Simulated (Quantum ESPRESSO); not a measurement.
# Magnetic state of CrAgS2 from several starts, part 2 of 2

A self-consistent run ends on one state, which hangs on the start. Several orders of CrAgS2 are started in Quantum ESPRESSO and their energies compared.

Quantum ESPRESSO 7.5; PBEsol; plane waves with GBRV 1.5 PBEsol potentials, no spin-orbit coupling.

So far, absolute magnetization (μB): step 2 (run 1 (ferro +)) 3.30.

The database entry behind the starting cell differs from later determinations by our own check (c about 0.3 % short), so it need not match the best structure at ambient conditions.

## 4. Start 3: no spin polarisation

pw.in

```
&CONTROL
  calculation = 'scf'
  prefix = 'pwscf'
  outdir = './tmp'
  pseudo_dir = './pseudo'
  disk_io = 'nowf'
/
&SYSTEM
  ibrav = 0
  celldm(1) = 8
  nat = 4
  ntyp = 3
  ecutwfc = 40
  ecutrho = 280
  nbnd = 31
  occupations = 'smearing'
  smearing = 'fd'
  degauss = 0.00367493
/
&ELECTRONS
  conv_thr = 8d-09
  electron_maxstep = 150
  mixing_beta = 0.3
/
ATOMIC_SPECIES
Cr     51.9961 cr_pbesol_v1.5.uspp.F.UPF
Ag    107.8682 ag_pbesol_v1.4.uspp.F.UPF
S      32.0600 s_pbesol_v1.4.uspp.F.UPF
CELL_PARAMETERS alat
   0.4130705092666    0.2384863697119    1.6126450316025
  -0.4130705092666    0.2384863697119    1.6126450316025
   0.0000000000000   -0.4769727394473    1.6126450316025
ATOMIC_POSITIONS crystal
Cr      0.0000000000    0.0000000000    0.0000000000
Ag      0.1560000000    0.1560000000    0.1560000000
S       0.2713000000    0.2713000000    0.2713000000
S       0.7341000000    0.7341000000    0.7341000000
K_POINTS automatic
6 6 6 0 0 0
```

On the command line:

```sh
$ OMP_NUM_THREADS=1 mpirun -n 4 pw.x -nk 4 -in pw.in > pw.out
```

The program printed:

```text
     [... lines left out ...]
Program PWSCF v.7.5 starts
     [... lines left out ...]
     number of atoms/cell      =            4
     [... lines left out ...]
     number of electrons       =        45.00
     number of Kohn-Sham states=           31
     kinetic-energy cutoff     =      40.0000  Ry
     charge density cutoff     =     280.0000  Ry
     scf convergence threshold =      8.0E-09
     [... lines left out ...]
      6 Sym. Ops. (no inversion) found
     [... lines left out ...]
     number of k points=    32  Fermi-Dirac smearing, width (Ry)=  0.0037
     [... lines left out ...]
     iteration # 18     ecut=    40.00 Ry     beta= 0.30
     [... lines left out ...]
     the Fermi energy is    10.5225 ev
!    total energy              =    -519.01998205 Ry
     estimated scf accuracy    <          4.7E-09 Ry
     smearing contrib. (-TS)   =      -0.00441293 Ry
     [... lines left out ...]
     convergence has been achieved in  18 iterations
```

Elapsed: 44 s, on 4 MPI ranks of Intel Xeon Platinum 8488C (Sapphire Rapids), shared host; peak memory 0.52 GiB.

Read from the output:

```yaml
smearing_term_ts: 0.06004 eV
final_state: non-magnetic (no spin polarisation)
```

## 5. Energies of the orders

An order is kept where moments of 0.15 μB or more survive with the typed signs; meshes match where a doubled cell samples the same k points as the first cell.

Orders:

```tsv
start	final state	typed order kept	energy over the lowest (meV a seeded atom)	largest site moment (μB)	net moment (μB a cell of the first run)	mesh matched	CPU time (s)
ferro +	ferromagnetic	yes	0	2.683	3	yes	536.3
antiferro q=(0,0,1/2) +-	antiferromagnetic	yes	3.086	2.575	0	yes	2191
no spin polarisation	non-magnetic	-	1042	0	0	yes	176.4
```

## 6. The lowest state again, with its states saved

pw.in, as its differences from that of step 4:

```diff
@@ -5,3 +5,3 @@
   pseudo_dir = './pseudo'
-  disk_io = 'nowf'
+  disk_io = 'low'
 /
@@ -14,3 +14,3 @@
   ecutrho = 280
-  nbnd = 31
+  nbnd = 37
   occupations = 'smearing'
@@ -18,2 +18,6 @@
   degauss = 0.00367493
+  nspin = 2
+  starting_magnetization(1) = 0.2143
+  starting_magnetization(2) = 0
+  starting_magnetization(3) = 0
 /
```

The program printed:

```text
     [... lines left out ...]
Program PWSCF v.7.5 starts
     [... lines left out ...]
     number of atoms/cell      =            4
     [... lines left out ...]
     number of electrons       =        45.00
     number of Kohn-Sham states=           37
     kinetic-energy cutoff     =      40.0000  Ry
     charge density cutoff     =     280.0000  Ry
     scf convergence threshold =      8.0E-09
     [... lines left out ...]
      6 Sym. Ops. (no inversion) found
     [... lines left out ...]
     number of k points=    32  Fermi-Dirac smearing, width (Ry)=  0.0037
     [... lines left out ...]
     iteration # 20     ecut=    40.00 Ry     beta= 0.30
     [... lines left out ...]
     Magnetic moment per site  (integrated on atomic sphere of radius R)
     atom   1 (R=0.232)  charge= 11.8560  magn=  2.6833
     atom   2 (R=0.230)  charge= 16.4008  magn=  0.0053
     atom   3 (R=0.230)  charge=  4.0016  magn= -0.0683
     atom   4 (R=0.230)  charge=  3.9733  magn= -0.0285
     [... lines left out ...]
     the Fermi energy is    10.5264 ev
!    total energy              =    -519.09659453 Ry
     estimated scf accuracy    <          2.3E-09 Ry
     smearing contrib. (-TS)   =      -0.00000585 Ry
     [... lines left out ...]
     total magnetization       =     3.00 Bohr mag/cell
     absolute magnetization    =     3.30 Bohr mag/cell
     convergence has been achieved in  20 iterations
```

Elapsed: 1.9 min, on 4 MPI ranks; peak memory 0.64 GiB; 7.6 min of CPU time.

Numbers from this step:

```
smearing term TS       : 7.96e-5 eV
magnetization          : 3 μB
absolute magnetization : 3.302 μB
final state            : ferromagnetic
largest moment         : 2.683 μB
```

## 7. Löwdin moments

projwfc.x projects the saved states on orthogonalised atomic orbitals of the pseudopotential files.

The program printed:

```text
[banner, memory and clock lines left out]
Program PROJWFC v.7.5 starts

     [... lines left out ...]
     IMPORTANT: XC functional enforced from input :
     Exchange-correlation= PBESOL
                           (   1   4  10   8   0   0   0)
     Any further DFT definition will be discarded
     Please, verify this is what you really want

     G-vector sticks info

     Check: negative core charge=   -0.000003

     negative rho (up, down):  0.000E+00 3.321E-03

     Gaussian broadening (read from input): ngauss,degauss=   0    0.010000

     Calling projwave ....

  Problem Sizes
  natomwfc =           31
  nbnd     =           37
  nkstot   =           64
  npwx     =         2120
  nkb      =           72

     Atomic states used for projection
     (read from pseudopotential files):

     state #   1: atom   1 (Cr ), wfc  1 (l=0 m= 1)
     state #   2: atom   1 (Cr ), wfc  2 (l=1 m= 1)
     state #   3: atom   1 (Cr ), wfc  2 (l=1 m= 2)
     state #   4: atom   1 (Cr ), wfc  2 (l=1 m= 3)
     state #   5: atom   1 (Cr ), wfc  3 (l=0 m= 1)
     state #   6: atom   1 (Cr ), wfc  4 (l=2 m= 1)
     state #   7: atom   1 (Cr ), wfc  4 (l=2 m= 2)
     state #   8: atom   1 (Cr ), wfc  4 (l=2 m= 3)
     state #   9: atom   1 (Cr ), wfc  4 (l=2 m= 4)
     state #  10: atom   1 (Cr ), wfc  4 (l=2 m= 5)
     state #  11: atom   2 (Ag ), wfc  1 (l=0 m= 1)
     state #  12: atom   2 (Ag ), wfc  2 (l=1 m= 1)
     state #  13: atom   2 (Ag ), wfc  2 (l=1 m= 2)
     state #  14: atom   2 (Ag ), wfc  2 (l=1 m= 3)
     state #  15: atom   2 (Ag ), wfc  3 (l=2 m= 1)
     state #  16: atom   2 (Ag ), wfc  3 (l=2 m= 2)
     state #  17: atom   2 (Ag ), wfc  3 (l=2 m= 3)
     state #  18: atom   2 (Ag ), wfc  3 (l=2 m= 4)
     state #  19: atom   2 (Ag ), wfc  3 (l=2 m= 5)
     state #  20: atom   2 (Ag ), wfc  4 (l=0 m= 1)
     state #  21: atom   2 (Ag ), wfc  5 (l=1 m= 1)
     state #  22: atom   2 (Ag ), wfc  5 (l=1 m= 2)
     state #  23: atom   2 (Ag ), wfc  5 (l=1 m= 3)
     state #  24: atom   3 (S  ), wfc  1 (l=0 m= 1)
     state #  25: atom   3 (S  ), wfc  2 (l=1 m= 1)
     state #  26: atom   3 (S  ), wfc  2 (l=1 m= 2)
     state #  27: atom   3 (S  ), wfc  2 (l=1 m= 3)
     state #  28: atom   4 (S  ), wfc  1 (l=0 m= 1)
     state #  29: atom   4 (S  ), wfc  2 (l=1 m= 1)
     state #  30: atom   4 (S  ), wfc  2 (l=1 m= 2)
     state #  31: atom   4 (S  ), wfc  2 (l=1 m= 3)

 [... projections of the bands left out ...]

Lowdin Charges:

     Atom #   1: total charge =  12.9695, s =  2.4863, p =  5.9955, d =  4.4878,
                 spin up      =   8.0387, s =  1.2676,
                 spin up      =   8.0387, p =  2.9982, pz=  0.9993, px=  0.9994, py=  0.9994,
                 spin up      =   8.0387, d =  3.7729, dz2=  0.9531, dxz=  0.6036, dyz=  0.6036, dx2-y2=  0.8063, dxy=  0.8063,
                 spin down    =   4.9309, s =  1.2187,
                 spin down    =   4.9309, p =  2.9973, pz=  0.9991, px=  0.9991, py=  0.9991,
                 spin down    =   4.9309, d =  0.7149, dz2=  0.0605, dxz=  0.1974, dyz=  0.1974, dx2-y2=  0.1298, dxy=  0.1298,
                 polarization =   3.1078, s =  0.0489, p =  0.0009, d =  3.0580,
     Atom #   2: total charge =  19.3196, s =  2.4904, p =  7.0287, d =  9.8004,
                 spin up      =   9.6763, s =  1.2545,
                 spin up      =   9.6763, p =  3.5230, pz=  1.2311, px=  1.1460, py=  1.1460,
                 spin up      =   9.6763, d =  4.8988, dz2=  0.9657, dxz=  0.9798, dyz=  0.9798, dx2-y2=  0.9868, dxy=  0.9868,
                 spin down    =   9.6432, s =  1.2359,
                 spin down    =   9.6432, p =  3.5057, pz=  1.2287, px=  1.1385, py=  1.1385,
                 spin down    =   9.6432, d =  4.9016, dz2=  0.9582, dxz=  0.9837, dyz=  0.9837, dx2-y2=  0.9879, dxy=  0.9879,
                 polarization =   0.0331, s =  0.0186, p =  0.0172, d = -0.0027,
     Atom #   3: total charge =   6.2537, s =  1.6755, p =  4.5782, d =  0.0000,
                 spin up      =   3.0569, s =  0.8365,
                 spin up      =   3.0569, p =  2.2204, pz=  0.7232, px=  0.7486, py=  0.7486,
                 spin up      =   3.0569, d =  0.0000, dz2=  0.0000, dxz=  0.0000, dyz=  0.0000, dx2-y2=  0.0000, dxy=  0.0000,
                 spin down    =   3.1968, s =  0.8390,
                 spin down    =   3.1968, p =  2.3578, pz=  0.7455, px=  0.8062, py=  0.8062,
                 spin down    =   3.1968, d =  0.0000, dz2=  0.0000, dxz=  0.0000, dyz=  0.0000, dx2-y2=  0.0000, dxy=  0.0000,
                 polarization =  -0.1400, s = -0.0025, p = -0.1375, d =  0.0000,
     Atom #   4: total charge =   6.2359, s =  1.6611, p =  4.5748, d =  0.0000,
                 spin up      =   3.0857, s =  0.8322,
                 spin up      =   3.0857, p =  2.2535, pz=  0.7432, px=  0.7552, py=  0.7552,
                 spin up      =   3.0857, d =  0.0000, dz2=  0.0000, dxz=  0.0000, dyz=  0.0000, dx2-y2=  0.0000, dxy=  0.0000,
                 spin down    =   3.1502, s =  0.8289,
                 spin down    =   3.1502, p =  2.3213, pz=  0.7558, px=  0.7827, py=  0.7827,
                 spin down    =   3.1502, d =  0.0000, dz2=  0.0000, dxz=  0.0000, dyz=  0.0000, dx2-y2=  0.0000, dxy=  0.0000,
                 polarization =  -0.0644, s =  0.0033, p = -0.0677, d =  0.0000,
     Spilling Parameter:   0.0049
```

The job ended after 3.2 s (4 MPI ranks; peak memory 0.24 GiB; 12 s of CPU time).

```tsv
atom	moment in the sphere (μB)	Löwdin moment (μB)	Löwdin charge (e)
Cr1	2.683	3.108	12.970
Ag2	0.005	0.033	19.320
S3	-0.068	-0.140	6.254
S4	-0.029	-0.064	6.236
```

## 8. What came out

```json
{"lowest state found": "ferromagnetic (from ferro +)", "largest site moment": "2.68 μB", "next state with moments": "antiferromagnetic, 3.09 meV a seeded atom higher", "state without moments": "1042 meV a seeded atom higher"}
```

What this shows: Forming the moments gains more than four times the spread of the orders, as local moments do. The largest moment reads 2.68 μB in the sphere and 3.11 μB by Löwdin projection; a site moment hangs on how space is shared out. Only these 3 starts were compared; other wavevectors, canted and longer-period orders were not. No Hubbard term acts here. In such compounds local and semilocal functionals without one often delocalise the d electrons, and can shrink or lose moments and miss the size, sign and order of the couplings.

[Logs and program files are shortened in this print: banners, set-up blocks, solver, clock and traceback lines can be left out without a mark of their own.]

[Logs are printed without paths, hosts, clocks, repeated set-up lines and the standing remarks that a program may print on its own settings, such as how far it seeks lower states.]

[Hosts, paths, dates, database ids (printed as entryN), source tags and the programs' standing remarks are cut or masked in the printed files.]

[Where a cell is said to come from a database of computed structures, the database is the Materials Project.]
